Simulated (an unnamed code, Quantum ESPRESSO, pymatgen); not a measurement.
## BaZrO3: a ladder of relaxations against experiment

A determination of BaZrO3 (Journal of Solid State Chemistry 175 170 2003; from the Crystallography Open Database) has the symmetry Pm-3m by its coordinates and, in the standard setting, a = 4.1913 Å; the temperature isn't stated. No second independent entry passed a screen for date, conditions and known doubts. An edge of 4.192 Å at 300 K is reported in arxiv:cond-mat/0602127. The calculations give a static lattice, without the thermal and zero-point expansion that the measured cell holds, so a cell somewhat smaller than measured can be the better one. How near does each level of theory come, and at what cost?

Main program and level: unnamed code; plane-wave DFT, scalar-relativistic, without spin-orbit coupling but for the step that adds it; levels PBE, PBEsol, r2SCAN, PBE-D3(BJ), PBE-D4 and r2SCAN+rVV10, program as each step says.

## 1. The starting structure

It takes space group Pm-3m (No. 221, cubic). Conventional cell: a = 4.191 Å, b = 4.191 Å, c = 4.191 Å, α = 90.00°, β = 90.00°, γ = 90.00°. Nearest to Ba lie 12 O at 2.96 Å. Nearest to Zr lie 6 O at 2.10 Å. O has 2 Zr at 2.10 Å and 4 Ba at 2.96 Å nearest. Farther neighbours and most contacts between anions are not listed.

## 2. PBE, the base run

The work starts with PBE at the base settings of this series. The cutoff is 420 eV.

Contents of input.yaml:

```yaml
crystal:
  lattice:
    - [4.19134, 0.0, 0.0]
    - [0.0, 4.19134, 0.0]
    - [0.0, 0.0, 4.19134]
  atoms:
    - { symbol: Ba, position: [0.0, 0.0, 0.0] }
    - { symbol: Zr, position: [0.5, 0.5, 0.5] }
    - { symbol: O, position: [0.0, 0.5, 0.5] }
    - { symbol: O, position: [0.5, 0.0, 0.5] }
    - { symbol: O, position: [0.5, 0.5, 0.0] }
kpoints:
  mp_grid: { grid: [6, 6, 6] }
scf:
  occupations: { method: fermi_dirac, width: 0.05 }
hamiltonian:
  xc: pbe
  pseudopotentials: { kind: paw, paw: { folder: soft_1 } }
relax:
  f_tol: 0.01
  max_steps: 60
  cell: { stress_tol: 0.02 }
output:
  forces: true
  stress: true
  write_density: true
  write_potential: true
  elf: true
  volumetric_format: npy
```

Launch:

```console
> dft run input.yaml --threads 4 --pin off --max-ram 10240MiB --backend cpu --events-out ev --progress --plain --runs-dir out
```

Numbers of over 12 decimals in the logs are rounded to 6 here.

Log:

```text
Engine: dft, aarch64-unknown-linux-gnu
Pseudopotentials: kind: paw
Pseudopotential: Ba, paw, valence charge 10, recommended cutoff 420 eV (normal), soft_1/Ba.paw
Pseudopotential: Zr, paw, valence charge 12, recommended cutoff 420 eV (normal), soft_1/Zr.paw
Pseudopotential: O, paw, valence charge 6, recommended cutoff 420 eV (normal), soft_1/O.paw
Functional definition: PBE
  parameter kappa = 0.804
  parameter beta = 0.066725
  exchange = pbe_x(kappa = kappa, mu = beta*pi^2/3)
  correlation = pbe_c(beta = beta)
Crystal: 5 atoms, lattice volume = 73.631 Å³
Basis set: ecut = 420 eV, 1419 PW (Γ), exchange–correlation on 60×60×60 points (8 copies of the dense FFT grid, shifted against one another)
Bands: 25, of which v1, the nominal top of the filled ones, is band 20 counted from 1 (19 counted from 0)
Symmetry: 48 space group operations
Space group: Pm-3m (ITA 221), of the structure as read, at distance tolerance 4.2e-5 Å
k-points: 20 of 216
Non-local potential: Ba, projectors of the file, l = 0: 3, l = 1: 2, l = 2: 2, l = 3: 2
Non-local potential: Zr, projectors of the file, l = 0: 3, l = 1: 2, l = 2: 2, l = 3: 1
Non-local potential: O, projectors of the file, l = 0: 2, l = 1: 2, l = 2: 1
PAW form: soft (Blöchl's): semilocal exchange-correlation on the pseudo side does not see the compensation charge
PAW one-centre angular grid: Ba, 194 points (default); XC on 64 Gauss nodes
PAW one-centre angular grid: Zr, 590 points (default); XC on 64 Gauss nodes
PAW one-centre angular grid: O, 110 points (default); XC on 64 Gauss nodes
Initial density: superposition of atomic densities (chi_scale 0.1, normalization cell, long waves kept (reshape's long-wave potential 0.00 eV rms))
Initial wavefunctions: pseudopotential atomic-orbital guess
Functional: x = pbe(κ = 0.804, μ = 0.219515), c = pbe(β = 0.066725)
SCF iter   1: F=—  HF=-11844.912478 eV  |F-HF|=—  |Δ(HF+E_count)|=         —  Δρ=4.94e-2  dr2=1.27e0  ethr=3.10e-3  ⟨swp⟩=8.4  Hψ=2741  notcnv=0
preconditioner: auto → Resta (q_TF=auto, 2.464 Å⁻¹)  ε∞=3.9  [insulator: Δε(μ)=2.867 eV  Ē_g=15.195 eV  σ=0.050 eV  W_gap=1.00  n_scr=18 (ndim 8)  ℏωp=26.0 eV  f_vac=0.000  D(μ)=0.00/eV (n_scr^D=0)  ε∞_Penn≈3.9]
SCF iter   2: F=—  HF=-11844.837797 eV  |F-HF|=—  |Δ(HF+E_count)|=   7.47e-2  Δρ=2.31e-2  dr2=3.93e-1  ethr=3.10e-3  ⟨swp⟩=2.5  Hψ=947  notcnv=0  defer=19
SCF iter   3: F=—  HF=-11844.856563 eV  |F-HF|=—  |Δ(HF+E_count)|=   1.88e-2  Δρ=1.31e-2  dr2=8.95e-2  ethr=9.82e-4  ⟨swp⟩=2.9  Hψ=904  notcnv=0  defer=19
SCF iter   4: F=—  HF=-11844.865745 eV  |F-HF|=—  |Δ(HF+E_count)|=   9.18e-3  Δρ=2.12e-3  dr2=2.01e-3  ethr=2.24e-4  ⟨swp⟩=2.2  Hψ=903  notcnv=0  defer=19
SCF iter   5: F=—  HF=-11844.868683 eV  |F-HF|=—  |Δ(HF+E_count)|=   2.94e-3  Δρ=2.73e-4  dr2=5.09e-5  ethr=5.03e-6  ⟨swp⟩=2.0  Hψ=809  notcnv=0  defer=19
SCF iter   6: F=—  HF=-11844.868714 eV  |F-HF|=—  |Δ(HF+E_count)|=   3.06e-5  Δρ=5.98e-5  dr2=2.88e-6  ethr=1.27e-7  ⟨swp⟩=2.0  Hψ=887  notcnv=0  defer=19
SCF iter   7: F=—  HF=-11844.868718 eV  |F-HF|=—  |Δ(HF+E_count)|=   3.51e-6  Δρ=1.59e-5  dr2=1.84e-7  ethr=7.21e-9  ⟨swp⟩=2.1  Hψ=813  notcnv=0  defer=19
SCF iter   8: F=-11844.868718 eV  HF=-11844.868718 eV  |F-HF|=2.30e-9  |Δ(HF+E_count)|=   1.29e-7  Δρ=2.57e-6  dr2=3.60e-9  ethr=2.50e-10  ⟨swp⟩=7.8  Hψ=2975  notcnv=0
SCF 1 converged in 8 iterations: F = -11844.868718 eV  dr2 = 3.60e-9
  greatest PAW one-centre occupation: 0.998 electrons in one spin orbital (limit 2), on the Zr atom at site 1 (counted from 0), in its partial waves of l = 0
relax step   1: F+E_penalty+E_count = -11844.86871768 eV  Δ(F+E_penalty+E_count) = +0.000e0 eV  max|allowed force component| = 1.628e-29 eV/Å  Δτ_max = 0.0000 Å  P = +4.047 GPa  Ω = 73.631 Å³  (8 SCF iters, dr2 threshold 1.00e-7 eV, accepted)
[...]
relax step   2: F+E_penalty+E_count = -11844.88118018 eV  Δ(F+E_penalty+E_count) = -1.246e-2 eV  max|allowed force component| = 2.196e-30 eV/Å  Δτ_max = 0.0000 Å  P = -1.853 GPa  Ω = 76.428 Å³  energy of the carried Pulay correction = -5.067e-3 eV  (5 SCF iters, dr2 threshold 5.00e-7 eV, accepted)
[...]
relax step   3: F+E_penalty+E_count = -11844.88825558 eV  Δ(F+E_penalty+E_count) = -7.075e-3 eV  max|allowed force component| = 6.008e-30 eV/Å  Δτ_max = 0.0000 Å  P = -0.073 GPa  Ω = 75.527 Å³  energy of the carried Pulay correction = -3.455e-3 eV  (5 SCF iters, dr2 threshold 5.00e-7 eV, accepted)
[...]
relax step   4: F+E_penalty+E_count = -11844.88832736 eV  Δ(F+E_penalty+E_count) = -7.178e-5 eV  max|allowed force component| = 4.457e-30 eV/Å  Δτ_max = 0.0000 Å  P = -0.001 GPa  Ω = 75.491 Å³  energy of the carried Pulay correction = -3.392e-3 eV  (4 SCF iters, dr2 threshold 1.32e-8 eV, accepted)
[...]
relax step   5: F+E_penalty+E_count = -11844.89246761 eV  Δ(F+E_penalty+E_count) = -4.140e-3 eV  max|allowed force component| = 9.979e-30 eV/Å  Δτ_max = 0.0000 Å  P = +0.093 GPa  Ω = 75.491 Å³  stress off target by 9.34e-2 GPa  SCF on the basis re-selected at this cell (its energy is not comparable with the rows above)  (6 SCF iters)
[...]
relax step   6: F+E_penalty+E_count = -11844.89240016 eV  Δ(F+E_penalty+E_count) = +6.745e-5 eV  max|allowed force component| = 6.705e-30 eV/Å  Δτ_max = 0.0000 Å  P = +0.002 GPa  Ω = 75.537 Å³  energy of the carried Pulay correction = -8.104e-5 eV  (4 SCF iters, dr2 threshold 2.18e-8 eV, accepted)
[...]
relax step   7: F+E_penalty+E_count = -11844.89249541 eV  Δ(F+E_penalty+E_count) = -9.525e-5 eV  max|allowed force component| = 7.862e-30 eV/Å  Δτ_max = 0.0000 Å  P = +0.002 GPa  Ω = 75.537 Å³  stress off target by 2.50e-3 GPa  SCF on the basis re-selected at this cell (its energy is not comparable with the rows above)  (5 SCF iters)
basis re-selected at this cell: Δ(F+E_penalty+E_count) = -9.525e-5 eV, ΔP = +0.001 GPa vs the last step (what re-selecting the basis moved, of the pressure what is left beyond the Pulay correction that the steps carried, after the strain that the cell walked since its last selection, with what the two solves' SCF thresholds leave and, on support functions, any second-order correction that the steps lacked; it is no m [...]
SCF converged after 5 iterations
Free energy (F): -11844.892495 eV
Harris-Foulkes:  -11844.892495 eV  (|F-HF|=1.46e-11)
Internal energy: -11844.892495 eV  (E = F + TS)
E sigma→0 (E₀):  -11844.892495 eV
Fermi energy:    11.100500 eV
--- Per-component energies (eV) ---
  E_band       = -106.060379
  E_kinetic    = 982.739800
  E_local      = -1965.952688  (includes V_loc(G=0)·N_el)
  E_nonlocal   = 321.505253
  E_hartree    = 704.691334
  E_xc         = -571.109546
  E_vxc        = -589.396900  (∫ρ·V_xc dr)
  E_paw        = -8645.847279  (= ΣΔE_a)
  E_vpaw       = -264.340851  (= ΣTr[D̂ρ^β])
  E_aug_tail   = 0.002291  (compensation charges beyond the density's cutoff)
  E_ewald      = -2670.921660
  E_smearing   = -0.000000  (= −TS)
  E_closure    = -0.000000  (closes the sum)
  Σ components = -11844.892495   (vs F -11844.892495, Δ=0.00e0)
--- Forces (eV/Å), atoms counted from 1 ---
  atom   1  Ba    -0.00000000    -0.00000000     0.00000000
  atom   2  Zr    -0.00000000     0.00000000    -0.00000000
  atom   3  O      0.00000000    -0.00000000     0.00000000
  atom   4  O      0.00000000     0.00000000     0.00000000
  atom   5  O     -0.00000000    -0.00000000     0.00000000
  max |Σ_I F_I| component: 7.76e-30 eV/Å
--- Stress (GPa, compression-positive) ---
        0.002496      -0.000000       0.000000
       -0.000000       0.002496      -0.000000
        0.000000      -0.000000       0.002496
  P = ⅓ Tr σ = 0.0025 GPa (0.025 kbar)
--- Band table (eV; the first three rows and the last of 20) ---
  k-point 0: bands = [... 16 lower, 8.5202, 9.2594, 9.2594, 9.2594, 12.6658, 12.6658, 12.6658, 14.1931, ... 1 higher]
  k-point 1: bands = [... 16 lower, 8.3474, 8.6403, 9.1717, 9.1717, 12.7435, 13.2392, 13.2392, 14.5916, ... 1 higher]
  k-point 2: bands = [... 16 lower, 7.9765, 8.0435, 9.0611, 9.0611, 12.9167, 14.3874, 14.3874, 15.4268, ... 1 higher]
  k-point 19: bands = [... 16 lower, 7.0025, 9.4791, 9.4791, 9.4791, 15.4483, 15.4483, 15.4483, 16.2624, ... 1 higher]
--- Relaxed structure (5 steps of the walk, 5 accepted, 2 SCFs on fresh bases) ---
  F+E_penalty+E_count = -11844.89249541 eV   max|allowed force component| = 7.862e-30 eV/Å   (the final SCF, on the basis selected at the relaxed cell)
  cell:  # Å, volume = 75.5371 Å³
    - [4.227206, 0, 0]
    - [0, 4.227206, 0.0]
    - [0, 0.0, 4.227206]
  atoms:
    - { symbol: Ba, position: [0, 0, 0] }
    - { symbol: Zr, position: [0.5, 0.5, 0.5] }
    - { symbol: O, position: [0, 0.5, 0.5] }
    - { symbol: O, position: [0.5, 0, 0.5] }
    - { symbol: O, position: [0.5, 0.5, 0] }
```

The job ended after 4.6 s (4 threads of Arm Neoverse V2, shared host; peak memory 0.39 GiB).

The steps of the relaxation:

```
step  energy less that of the first step (eV)  largest force component (eV/Å)  pressure (GPa)  volume (Å³)
   1                                   0.0000                          0.0000            4.05        73.63
   2                                  -0.0125                          0.0000           -1.85        76.43
   3                                  -0.0195                          0.0000           -0.07        75.53
   4                                  -0.0196                          0.0000            0.00        75.49
  5*                                  -0.0238                          0.0000            0.09        75.49
   6                                  -0.0237                          0.0000            0.00        75.54
  7*                                  -0.0238                          0.0000            0.00        75.54
```

Relaxation steps marked * repeat the geometry before them on a plane-wave basis chosen anew for their cell, so energy and pressure can jump there.

Forces are held to the 48 operations that the run works with; a distortion that breaks them can't arise in this run.

```csv
"conventional cell, symmetrised",before,after,change
a (Å),4.191,4.227,+0.9 %
b (Å),4.191,4.227,+0.9 %
c (Å),4.191,4.227,+0.9 %
volume (Å³/atom),14.73,15.11,+2.6 %
```

The relaxed structure:

```cif
data_structure
_symmetry_space_group_name_H-M 'P 1'
_symmetry_Int_Tables_number 1
_cell_length_a 4.2272
_cell_length_b 4.2272
_cell_length_c 4.2272
_cell_angle_alpha 90.000
_cell_angle_beta 90.000
_cell_angle_gamma 90.000
_cell_volume 75.54
loop_
_atom_site_label
_atom_site_type_symbol
_atom_site_fract_x
_atom_site_fract_y
_atom_site_fract_z
_atom_site_occupancy
Ba1 Ba 0.00000 0.00000 0.00000 1
Zr2 Zr 0.50000 0.50000 0.50000 1
O3 O 0.00000 0.50000 0.50000 1
O4 O 0.50000 0.00000 0.50000 1
O5 O 0.50000 0.50000 0.00000 1
```

Conventional cell: a = 4.2272 Å (+0.86 %); volume 15.107 Å³ an atom.

PBE: volume error +2.6 %.

Valence density in the ac plane at fractional y = 0.500, with atoms of Zr and O within 0.2 Å of it. It is the smooth field of the valence electrons, not physical close to the nuclei.

Values in e/Å³, 14 rows by 14 columns, each cell a mean:
```
0.0 0.0 0.1 0.2 0.5 2.0 4.8 6.2 3.8 1.2 0.4 0.1 0.0 0.0
0.0 0.1 0.1 0.1 0.3 1.0 2.1 2.7 1.7 0.7 0.2 0.1 0.1 0.0
0.1 0.1 0.1 0.1 0.2 0.4 0.7 0.8 0.6 0.3 0.2 0.1 0.1 0.1
0.4 0.3 0.2 0.2 0.2 0.4 0.8 0.9 0.7 0.3 0.2 0.2 0.2 0.4
1.4 1.0 0.5 0.3 0.4 1.2 2.1 2.5 1.8 0.8 0.3 0.3 0.7 1.2
4.9 3.1 1.1 0.5 0.9 2.6 3.9 4.1 3.6 1.8 0.7 0.6 1.7 3.8
7.8 5.0 1.6 0.7 1.3 3.3 4.1 3.8 4.1 2.5 0.9 0.8 2.7 6.2
6.1 3.9 1.3 0.6 1.1 2.9 4.1 4.1 3.9 2.1 0.8 0.7 2.1 4.8
2.5 1.7 0.7 0.4 0.6 1.7 2.9 3.3 2.6 1.2 0.4 0.4 1.0 2.0
0.6 0.5 0.3 0.2 0.2 0.6 1.1 1.3 0.9 0.4 0.2 0.2 0.3 0.5
0.2 0.2 0.1 0.1 0.2 0.4 0.6 0.7 0.5 0.3 0.2 0.1 0.1 0.2
0.1 0.1 0.1 0.1 0.3 0.7 1.3 1.6 1.1 0.5 0.2 0.1 0.1 0.1
0.0 0.0 0.1 0.2 0.5 1.7 3.9 5.0 3.1 1.0 0.3 0.1 0.1 0.0
0.0 0.0 0.1 0.2 0.6 2.5 6.1 7.8 4.9 1.4 0.4 0.1 0.0 0.0
```
Columns run along a (4.2 Å), rows up along c (4.2 Å). Atoms in or near the plane, at fractional coordinates: Zr at (0.50, 0.50), O at (0.00, 0.50), O at (0.50, 0.00).

ELF in the ac plane at fractional y = 0.500, with atoms of Zr and O within 0.2 Å of it. It is the smooth field of the valence electrons, not physical close to the nuclei.

Ten even steps from '0' (0.01) to '9' (0.80), each cell a mean:
```
00048987997200
00026999985100
32112456541012
76410234310157
99722689841489
89934987983599
48946952794697
79935975883598
99833899962499
98511356420268
54101334321124
10015899974100
00048998996200
00159974897300
```
Columns run along a (4.2 Å), rows up along c (4.2 Å). Atoms in or near the plane, at fractional coordinates: Zr at (0.50, 0.50), O at (0.00, 0.50), O at (0.50, 0.00).

## 3. PBEsol

PBEsol weakens the gradient correction of PBE to suit densely packed solids, so it should fall between LDA and PBE.

input.yaml, the sections that differ from step 2:

```yaml
hamiltonian:
  xc: pbesol
  pseudopotentials: { kind: paw, paw: { folder: soft_1 }, xc_functional: pbe }
output:
  forces: true
  stress: true
# crystal, kpoints, scf, relax: as in step 2
```

Log:

```text
[...]
Crystal: 5 atoms, lattice volume = 73.631 Å³
Basis set: ecut = 420 eV, 1419 PW (Γ), exchange–correlation on 60×60×60 points (8 copies of the dense FFT grid, shifted against one another)
Bands: 25, of which v1, the nominal top of the filled ones, is band 20 counted from 1 (19 counted from 0)
Symmetry: 48 space group operations
[...]
k-points: 20 of 216
[...]
P = ⅓ Tr σ = -0.0011 GPa (-0.011 kbar)
--- Relaxed structure (4 steps of the walk, 4 accepted, 2 SCFs on fresh bases) ---
[...]
cell:  # Å, volume = 73.0722 Å³
    - [4.180716, 0, 0]
    - [0, 4.180716, 0.0]
    - [0, 0.0, 4.180716]
  atoms:
    - { symbol: Ba, position: [0, 0, 0] }
    - { symbol: Zr, position: [0.5, 0.5, 0.5] }
    - { symbol: O, position: [0, 0.5, 0.5] }
    - { symbol: O, position: [0.5, 0, 0.5] }
    - { symbol: O, position: [0.5, 0.5, 0] }
[key lines of the parts left out:]
SCF converged after 5 iterations
Free energy (F): -11683.175833 eV
Fermi energy:    11.372139 eV
```

It took 3.1 s on 4 threads; peak memory 0.4 GiB; 11 s of CPU time.

The PAW files were generated with PBE; the program regenerates their frozen core and local potential for this functional.

Conventional cell: a = 4.1807 Å (-0.25 %); volume 14.614 Å³ an atom.

PBEsol: volume error -0.8 %, against +2.6 % for PBE; the edges move by 1.10 % at most.

## 4. r2SCAN

The meta-GGA r2SCAN adds the kinetic-energy density and is more flexible than a GGA; it wants a higher cutoff. The cutoff is 500 eV.

Changes to input.yaml since step 3:

```diff
@@ -16,4 +16,4 @@
 hamiltonian:
-  xc: pbesol
-  pseudopotentials: { kind: paw, paw: { folder: soft_1 }, xc_functional: pbe }
+  xc: r2scan
+  pseudopotentials: { kind: paw, paw: { folder: soft_1 } }
 relax:
```

Log:

```text
[...]
Crystal: 5 atoms, lattice volume = 73.631 Å³
Basis set: ecut = 500 eV, 1863 PW (Γ), exchange–correlation on 128×128×128 points (64 copies of the dense FFT grid, shifted against one another)
Bands: 25, of which v1, the nominal top of the filled ones, is band 20 counted from 1 (19 counted from 0)
Symmetry: 48 space group operations
[...]
k-points: 20 of 216
[...]
--- Relaxed structure (3 steps of the walk, 3 accepted, 1 SCFs on fresh bases) ---
[...]
cell:  # Å, volume = 74.3482 Å³
    - [4.204911, 0, 0]
    - [0, 4.204911, 0]
    - [0, 0, 4.204911]
  atoms:
    - { symbol: Ba, position: [0, 0, 0] }
    - { symbol: Zr, position: [0.500000, 0.500000, 0.500000] }
    - { symbol: O, position: [0, 0.500000, 0.500000] }
    - { symbol: O, position: [0.500000, 0, 0.500000] }
    - { symbol: O, position: [0.500000, 0.500000, 0] }
[key lines of the parts left out:]
SCF converged after 7 iterations
Free energy (F): -11875.590409 eV
Fermi energy:    11.270864 eV
P = ⅓ Tr σ = -0.0141 GPa (-0.141 kbar)
```

The job ended after 4.6 s (4 threads; peak memory 0.55 GiB; 17 s of CPU time).

The PAW files were generated with PBE; the program regenerates their frozen core for this functional.

Conventional cell: a = 4.2049 Å (+0.32 %); volume 14.870 Å³ an atom.

r2SCAN: volume error +1.0 %, against +2.6 % for PBE; the edges move by 0.53 % at most.

## 5. PBE, spin-orbit

Spin-orbit coupling is switched on, with two-component states and the fully relativistic potentials that it needs; it matters most for heavy p elements.

Changes to input.yaml since step 4:

```diff
@@ -16,4 +16,4 @@
 hamiltonian:
-  xc: r2scan
-  pseudopotentials: { kind: paw, paw: { folder: soft_1 } }
+  xc: pbe
+  pseudopotentials: { kind: paw_fr, paw: { folder: soft_1 } }
 relax:
@@ -25 +25,4 @@
   stress: true
+magnetization:
+  noncollinear: true
+  spin_orbit: true
```

Log:

```text
[...]
non-collinear run that drives no moment, with spin-orbit: no starting moment large enough to seed its density (crystal.atoms[].spin), no starting occupations that ask for one, no magnetisation constraint and no magnetic field, so the semilocal B_xc is pinned to zero
Crystal: 5 atoms, lattice volume = 73.631 Å³
[...]
--- Relaxed structure (5 steps of the walk, 5 accepted, 2 SCFs on fresh bases) ---
[...]
cell:  # Å, volume = 75.5341 Å³
    - [4.227150, 0, 0]
    - [0, 4.227150, 0.0]
    - [0, 0.0, 4.227150]
  atoms:
    - { symbol: Ba, position: [0, 0, 0] }
    - { symbol: Zr, position: [0.5, 0.5, 0.5] }
    - { symbol: O, position: [0, 0.5, 0.5] }
    - { symbol: O, position: [0.5, 0, 0.5] }
    - { symbol: O, position: [0.5, 0.5, 0] }
[key lines of the parts left out:]
SCF converged after 6 iterations
Magnetization: |M| = 0.0000 μB,  M = (+0.0000, +0.0000, +0.0000) μB
Free energy (F): -11850.513216 eV
Fermi energy:    11.095647 eV
P = ⅓ Tr σ = 0.0024 GPa (0.024 kbar)
```

The job ended after 16 s (4 threads; peak memory 0.68 GiB; 62 s of CPU time).

Conventional cell: a = 4.2271 Å (+0.86 %); volume 15.107 Å³ an atom.

PBE, spin-orbit: volume error +2.6 %, against +2.6 % for PBE; the edges move by 0.00 % at most.

(Part 1 of 2 ends here.)

[Logs are printed without paths, hosts, clocks, repeated set-up lines and the standing remarks that a program may print on its own settings, such as how far it seeks lower states.]

[Hosts, paths, dates, database ids (printed as entryN), source tags and the programs' standing remarks are cut or masked in the printed files.]

[Quantum ESPRESSO's closing line is left out.]

[This study's Quantum ESPRESSO runs used version 7.5.]
